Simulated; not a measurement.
Records of electronic-structure calculations.

```
Cs (Im-3m, 1 atom in the cell): the cell at rest
1.0
    -3.07943    3.07943    3.07943
     3.07943   -3.07943    3.07943
     3.07943    3.07943   -3.07943
Cs
1
Direct
  0.00000 0.00000 0.00000
# method: DFT PBE, scalar-relativistic, plane waves, PAW
# program: unnamed code
# settings of one run: cutoff 420 eV, 12×12×12 k-mesh, Methfessel-Paxton occupations, smearing width 0.15 eV
# cost: 3 runs, 9.7 s in all on 4 threads of Arm Neoverse V1, shared host (the runs of this entry)
# notes: Spin-orbit coupling is left out, which can matter for the heavy elements here.
# space group after relaxation (within 0.01 Å): Im-3m
# lattice constant a: 6.159 Å
# lattice constant b: 6.159 Å
# lattice constant c: 6.159 Å
# volume per atom: 117 Å³
```

[Logs are printed without paths, hosts, clocks, repeated set-up lines and the standing remarks that a program may print on its own settings, such as how far it seeks lower states.]

[Hosts, paths, dates, database ids (printed as entryN), source tags and the programs' standing remarks are cut or masked in the printed files.]
